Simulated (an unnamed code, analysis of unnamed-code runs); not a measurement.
**Mg2TiO4 (Imma), H turning about O: does the barrier depend on the cell? (q = +1)**

Aim: the barrier of one jump in Mg2TiO4 (Imma) (H turning about O, charge +1) in cells of several sizes and samplings, and what each costs. The smallest model is a cell of 56 host atoms with 1 H put in.

Calculated with the unnamed code; plane-wave PAW DFT, PBEsol; nudged elastic band between two relaxed defect structures at fixed charge in a uniform background.

### Step 1. Starting point

The cell holds 57 atoms: 16 Mg, 8 Ti, 32 O and 1 H. Its edges and angles: a = 8.408 Å, b = 8.408 Å, c = 8.478 Å, α = 90.0°, β = 90.0°, γ = 89.7°. It derives from Mg2TiO4 (space group Imma). Nearest the centre at fractional (0.550, 0.550, 0.355): O36 at 1.00 Å, Ti24 at 1.49 Å, H57 at 1.65 Å, Mg12 at 1.95 Å, O28 at 1.96 Å, O32 at 2.00 Å, Mg8 at 2.06 Å, O40 at 2.40 Å. The cell carries charge +1.

The cell's shortest repeat is 8.4 Å.

### Step 2. The band in the smallest cell

In each cell both ends are relaxed first and a climbing-image band joins them. Strain fields of neighbouring copies, and their charges if any, can act otherwise on the top of the path than on its ends, so the barrier may drift with size.

Input file qp1_c56k1.neb/input.yaml:

```yaml
crystal:
  lattice:
    - [5.93160459, 5.95895137, 0.0]
    - [-5.93160459, 5.95895137, 0.0]
    - [0.0, 0.0, 8.47824758]
  atoms:
    - { symbol: Mg, position: [0.35495038, 0.37104022, 0.12717301] }
    - { symbol: Mg, position: [0.37617389, 0.87570326, 0.63819263] }
    - { symbol: Mg, position: [0.87382169, 0.37660682, 0.63813406] }
    - { symbol: Mg, position: [0.87479255, 0.87951987, 0.13888109] }
    - { symbol: Mg, position: [0.24719496, -0.00292816, 0.25216259] }
    - { symbol: Mg, position: [0.24454881, 0.50018772, 0.75013354] }
    - { symbol: Mg, position: [0.74793564, 0.0005404, 0.75376806] }
    - { symbol: Mg, position: [0.77013257, 0.51338361, 0.25368604] }
    - { symbol: Mg, position: [-0.00358321, 0.25078923, 0.25369223] }
    - { symbol: Mg, position: [-0.00059205, 0.75200919, 0.75098155] }
    - { symbol: Mg, position: [0.49646041, 0.24614325, 0.75375921] }
    - { symbol: Mg, position: [0.50143718, 0.75066866, 0.24935195] }
    - { symbol: Mg, position: [0.12424588, 0.12544336, 0.8637205] }
    - { symbol: Mg, position: [0.12981904, 0.62746744, 0.36616073] }
    - { symbol: Mg, position: [0.62586114, 0.12150786, 0.36658094] }
    - { symbol: Mg, position: [0.62879679, 0.62844961, 0.87034933] }
    - { symbol: Ti, position: [0.26255382, 0.25917795, 0.497999] }
    - { symbol: Ti, position: [0.26292427, 0.76020628, -0.00308867] }
    - { symbol: Ti, position: [0.76144534, 0.26074718, -0.00246136] }
    - { symbol: Ti, position: [0.76268601, 0.76246368, 0.50095552] }
    - { symbol: Ti, position: [0.00994178, 0.0143638, 0.50576617] }
    - { symbol: Ti, position: [0.00619456, 0.51664129, 0.00114302] }
    - { symbol: Ti, position: [0.50687073, 0.01440312, 0.00632047] }
    - { symbol: Ti, position: [0.51049954, 0.51040684, 0.52097435] }
    - { symbol: O, position: [0.01042793, 0.23923051, 0.5008066] }
    - { symbol: O, position: [0.0086072, 0.74008203, 0.99937178] }
    - { symbol: O, position: [0.50571572, 0.23898409, 0.99981501] }
    - { symbol: O, position: [0.5062072, 0.73154449, 0.49437031] }
    - { symbol: O, position: [0.2367828, 0.01222393, 0.50079787] }
    - { symbol: O, position: [0.23439764, 0.51463798, 0.99317753] }
    - { symbol: O, position: [0.73611843, 0.01744915, 1.00293077] }
    - { symbol: O, position: [0.73545702, 0.51176276, 0.4976855] }
    - { symbol: O, position: [0.00374089, 0.008636, 0.27903256] }
    - { symbol: O, position: [0.00405145, 0.50824948, 0.77557191] }
    - { symbol: O, position: [0.50660853, 0.00586873, 0.77810923] }
    - { symbol: O, position: [0.51271041, 0.48610458, 0.26299311] }
    - { symbol: O, position: [0.23939346, 0.24005344, 0.27588803] }
    - { symbol: O, position: [0.24175624, 0.74270986, 0.77293952] }
    - { symbol: O, position: [0.73876206, 0.24627421, 0.7766311] }
    - { symbol: O, position: [0.74043931, 0.7457802, 0.27434152] }
    - { symbol: O, position: [0.25554612, 0.25851212, 0.72591391] }
    - { symbol: O, position: [0.2604169, 0.75352996, 0.22516516] }
    - { symbol: O, position: [0.74478055, 0.26962853, 0.23166438] }
    - { symbol: O, position: [0.75402714, 0.75681648, 0.7254915] }
    - { symbol: O, position: [0.26787017, 0.48828848, 0.50214152] }
    - { symbol: O, position: [0.2601989, 0.98782088, 0.00392971] }
    - { symbol: O, position: [0.76504462, 0.49107358, 0.00636496] }
    - { symbol: O, position: [0.75987498, 0.98757848, 0.5059652] }
    - { symbol: O, position: [0.49368516, 0.49312111, 0.7340763] }
    - { symbol: O, position: [0.49062745, 0.99234433, 0.22962186] }
    - { symbol: O, position: [1.00180631, 0.49207917, 0.22818804] }
    - { symbol: O, position: [0.98932114, 0.9930509, 0.72921515] }
    - { symbol: O, position: [0.48922438, 0.26268712, 0.50488534] }
    - { symbol: O, position: [0.48780168, 0.76180679, 0.00417082] }
    - { symbol: O, position: [0.98406401, 0.25911472, 0.0059868] }
    - { symbol: O, position: [0.98631184, 0.76024235, 0.50316437] }
    - { symbol: H, position: [0.5783182, 0.3849037, 0.25393051] }
total_charge: 1
basis:
  ecutwfc: 420
  xc_grid: 2
hamiltonian:
  xc: pbesol
kpoints:
  mp_grid: { grid: [1, 1, 1] }
scf:
  occupations: { method: fixed }
  max_iter: 150
output:
  forces: true
neb:
  images: 3
  f_tol: 0.04
  climbing: true
  initial_path: idpp
  max_iterations: 45
  order_check: false
  final_atoms:
    - { symbol: Mg, position: [0.36795228, 0.35788255, 0.12714934] }
    - { symbol: Mg, position: [0.37360081, 0.876833, 0.63812022] }
[... 5 atom lines left out ...]
    - { symbol: Mg, position: [0.74770195, 0.50449477, 0.24934498] }
[... 3 atom lines left out ...]
    - { symbol: Mg, position: [0.51036813, 0.77320153, 0.2536519] }
[... 7 atom lines left out ...]
    - { symbol: Ti, position: [0.75934777, 0.7657191, 0.50097805] }
[... 3 atom lines left out ...]
    - { symbol: Ti, position: [0.50740383, 0.51340318, 0.52089317] }
[... 3 atom lines left out ...]
    - { symbol: O, position: [0.50874703, 0.73844452, 0.49766091] }
[... 3 atom lines left out ...]
    - { symbol: O, position: [0.72852125, 0.5091942, 0.49435098] }
[... 3 atom lines left out ...]
    - { symbol: O, position: [0.48308397, 0.5156733, 0.26298172] }
[... 3 atom lines left out ...]
    - { symbol: O, position: [0.7427634, 0.74347497, 0.27432922] }
[... 4 atom lines left out ...]
    - { symbol: O, position: [0.25963744, 0.49226314, 0.50491277] }
[... 7 atom lines left out ...]
    - { symbol: O, position: [0.48525073, 0.27092119, 0.50214395] }
[... 3 atom lines left out ...]
    - { symbol: H, position: [0.38192811, 0.58132898, 0.25393231] }
```

Launch:

```
> dft run input.yaml --threads 32 --pin off --max-ram 84787MiB --backend cuda --events-out ev --progress --plain --runs-dir out --max-vram 78GiB
```

Numbers of over 12 decimals in the logs are rounded to 6 here.

The log of the run:

```text
[... repeated set-up lines and file paths are left out, and long positions are rounded to six places ...]
Warning: neb: disabling space-group detection — the band's intermediate images generally break the endpoint symmetry, so no spatial operation reduces the k-mesh or symmetrises the density, except that a semilocal band can use its path's symmetry ahead of [...]
Engine: dft, aarch64-unknown-linux-gnu
Pseudopotentials: kind: paw
Pseudopotential: Mg, paw, valence charge 10, recommended cutoff 420 eV (normal), Mg.paw
Pseudopotential: Ti, paw, valence charge 12, recommended cutoff 420 eV (normal), Ti.paw
Pseudopotential: O, paw, valence charge 6, recommended cutoff 420 eV (normal), O.paw
Pseudopotential: H, paw, valence charge 1, recommended cutoff 420 eV (normal), H.paw
Functional definition: PBEsol
  exchange = pbesol_x
  correlation = pbesol_c
parallel-image band execution: 3 concurrent image workers
NEB image 0
[...]
Crystal: 57 atoms, lattice volume = 599.347 Å³
Basis set: ecut = 420 eV, 11701 PW (Γ), exchange–correlation on 120×120×120 points (8 copies of the dense FFT grid, shifted against one another)
Bands: 281, of which v1, the nominal top of the filled ones, is band 224 counted from 1 (223 counted from 0)
Symmetry: 1 space group operations
k-points: 1
Non-local potential: Mg, projectors of the file, l = 0: 3, l = 1: 2, l = 2: 1
Non-local potential: Ti, projectors of the file, l = 0: 3, l = 1: 2, l = 2: 3, l = 3: 1
Non-local potential: O, projectors of the file, l = 0: 2, l = 1: 2, l = 2: 1
Non-local potential: H, projectors of the file, l = 0: 2, l = 1: 1
PAW form: soft (Blöchl's): semilocal exchange-correlation on the pseudo side does not see the compensation charge
PAW frozen core: Mg, regenerated for the run's functional, and the local potential with it (the file was generated under x = pbe(κ = 0.804, μ = 0.219515), c = pbe(β = 0.066725))
PAW frozen core: Ti, regenerated for the run's functional, and the local potential with it (the file was generated under x = pbe(κ = 0.804, μ = 0.219515), c = pbe(β = 0.066725))
PAW frozen core: O, regenerated for the run's functional, and the local potential with it (the file was generated under x = pbe(κ = 0.804, μ = 0.219515), c = pbe(β = 0.066725))
PAW one-centre angular grid: Mg, 110 points (default); XC on 64 Gauss nodes
PAW one-centre angular grid: Ti, 590 points (default); XC on 64 Gauss nodes
PAW one-centre angular grid: O, 110 points (default); XC on 64 Gauss nodes
PAW one-centre angular grid: H, 110 points (default); XC on 64 Gauss nodes
Initial density: superposition of atomic densities (neutral atoms scaled as one to the charged cell's electrons: chi_scale 0, normalization atom), corrected by the library's trained network
Initial wavefunctions: pseudopotential atomic-orbital guess
[...]
SCF iter  11: F=-68437.290116 eV  HF=-68437.290116 eV  |F-HF|=1.21e-8  |Δ(HF+E_count)|=   5.36e-8  Δρ=2.81e-6  dr2=5.15e-8  ethr=2.23e-11  ⟨swp⟩=4.0  Hψ=875  notcnv=0
SCF 1 converged in 11 iterations: F = -68437.290116 eV  dr2 = 5.15e-8
[...]
SCF 2 converged in 11 iterations: F = -68437.290105 eV  dr2 = 5.11e-8
[...]
SCF 4 converged in 11 iterations: F = -68435.989440 eV  dr2 = 7.65e-8
[...]
SCF 6 converged in 10 iterations: F = -68436.974351 eV  dr2 = 2.75e-8
[...]
SCF 8 converged in 10 iterations: F = -68436.974092 eV  dr2 = 2.75e-8
[...]
SCF 10 converged in 10 iterations: F = -68436.985717 eV  dr2 = 3.84e-8
[...]
SCF 12 converged in 9 iterations: F = -68437.182632 eV  dr2 = 1.68e-8
[...]
SCF 14 converged in 9 iterations: F = -68437.182744 eV  dr2 = 1.68e-8
[...]
SCF 26 converged in 6 iterations: F = -68437.192896 eV  dr2 = 6.62e-8
[...]
SCF 28 converged in 7 iterations: F = -68437.026332 eV  dr2 = 3.34e-8
[...]
SCF 30 converged in 7 iterations: F = -68437.193403 eV  dr2 = 2.03e-8
[...]
SCF 32 converged in 7 iterations: F = -68437.193426 eV  dr2 = 1.91e-8
[...]
- [0.0, 0.0, 8.47824758]
  atoms:
    - { symbol: Mg, position: [0.363634, 0.366652, 0.105220] }
    - { symbol: Mg, position: [0.373888, 0.878524, 0.638390] }
    - { symbol: Mg, position: [0.875513, 0.376899, 0.638391] }
    - { symbol: Mg, position: [0.874755, 0.877776, 0.143233] }
    - { symbol: Mg, position: [0.251268, 0.005141, 0.249340] }
    - { symbol: Mg, position: [0.241528, 0.504033, 0.752421] }
    - { symbol: Mg, position: [0.749931, 0.001208, 0.748964] }
    - { symbol: Mg, position: [0.748851, 0.496861, 0.253382] }
[...]
- { symbol: Mg, position: [0.123745, 0.126768, 0.861217] }
    - { symbol: Mg, position: [0.127943, 0.626753, 0.362955] }
    - { symbol: Mg, position: [0.623720, 0.130976, 0.362957] }
    - { symbol: Mg, position: [0.632481, 0.635503, 0.873757] }
    - { symbol: Ti, position: [0.259225, 0.262283, 0.501224] }
    - { symbol: Ti, position: [0.256403, 0.766170, -0.002159] }
    - { symbol: Ti, position: [0.763141, 0.259432, -0.002160] }
    - { symbol: Ti, position: [0.762655, 0.765705, 0.495277] }
    - { symbol: Ti, position: [0.011364, 0.014346, 0.501332] }
    - { symbol: Ti, position: [0.003558, 0.517367, 0.003757] }
    - { symbol: Ti, position: [0.514353, 0.006572, 0.003757] }
    - { symbol: Ti, position: [0.514211, 0.517207, 0.536257] }
    - { symbol: O, position: [0.015904, 0.242846, 0.498634] }
    - { symbol: O, position: [0.007251, 0.742711, 0.998414] }
    - { symbol: O, position: [0.514470, 0.233909, 0.994215] }
    - { symbol: O, position: [0.507623, 0.736408, 0.499442] }
    - { symbol: O, position: [0.239831, 0.018913, 0.498634] }
    - { symbol: O, position: [0.230890, 0.517490, 0.994216] }
    - { symbol: O, position: [0.739692, 0.010272, 0.998413] }
    - { symbol: O, position: [0.733396, 0.510634, 0.499445] }
[...]
- { symbol: O, position: [0.490534, 0.272816, 0.504671] }
    - { symbol: O, position: [0.485136, 0.763878, 0.005360] }
    - { symbol: O, position: [0.988863, 0.263533, 0.001904] }
    - { symbol: O, position: [0.987176, 0.764601, 0.498749] }
    - { symbol: H, position: [0.425869, 0.428903, 0.321382] }
```

Wall time 6.8 s (1 × NVIDIA GB200 with 32 threads of Arm Neoverse V2, shared host); peak memory 1.4 GiB.

The path, image by image:

| image | path (Å) | energy (eV) | H57: x, y, z (Å) |
| --- | --- | --- | --- |
| 0 | 0.000 | 0.0000 | 1.147, 5.740, 2.153 |
| 1 | 0.866 | 0.0967 | 0.752, 5.358, 2.695 |
| 2 | 1.731 | 0.2634 | -0.018, 5.094, 2.725 |
| 3 | 2.596 | 0.0967 | -0.787, 5.358, 2.695 |
| 4 | 3.461 | 0.0000 | -1.183, 5.740, 2.153 |

### Step 3. The series

The other cells are run alike, on 1 × NVIDIA GB200 with 32 threads of Arm Neoverse V2, shared host.

| host atoms | shortest repeat (Å) | k-points | forward (eV) | backward (eV) | hop length (Å) | iterations | time of the band | peak memory (GiB) |
| --- | --- | --- | --- | --- | --- | --- | --- | --- |
| 56 | 8.4 | the zone centre alone | 0.263 | 0.263 | 2.33 | 10 | 7 s | 1.4 |
| 56 | 8.4 | one point at (¼, ¼, ¼) | 0.252 | 0.252 | 2.31 | 7 | 7 s | 1.7 |
| 112 | 11.9 | one point at (¼, ¼, ¼) | 0.272 | 0.186 | 2.04 | 8 | 16 s | 2.6 |

Energies along each band (eV from the start):

| host atoms | k-points | energies |
| --- | --- | --- |
| 56 | the zone centre alone | 0.000, 0.097, 0.263, 0.097, 0.000 |
| 56 | one point at (¼, ¼, ¼) | 0.000, 0.099, 0.252, 0.098, 0.000 |
| 112 | one point at (¼, ¼, ¼) | 0.000, 0.144, 0.272, 0.203, 0.086 |

### Step 4. What came out

| Property | Result |
| --- | --- |
| barrier, 56 atoms, the zone centre alone | 0.263 eV |
| barrier, 56 atoms, one point at (¼, ¼, ¼) | 0.252 eV |
| barrier, 112 atoms, one point at (¼, ¼, ¼) | 0.272 eV |

The largest cell gives a barrier of 0.27 eV and the first set-up 0.26 eV; over the series the values spread by 0.02 eV. The last two differ by 0.020 eV, but the values don't run one way, so that doesn't show that the series has settled. From 56 atoms on it stays within 0.05 eV of the last value, at 44 % of the last band's time. One k-point samples cells of unlike shape differently, so the spread mixes size with sampling. The hop length changes between cells, so the ends did not relax into the same structures everywhere. No image-charge correction is applied. The order of the top as a saddle was not checked for all atoms, so a bent path could be lower. Keep in mind: one k-point off the zone centre stands for the whole zone.

[Logs are printed without paths, hosts, clocks, repeated set-up lines and the standing remarks that a program may print on its own settings, such as how far it seeks lower states.]

[Hosts, paths, dates, database ids (printed as entryN), source tags and the programs' standing remarks are cut or masked in the printed files.]
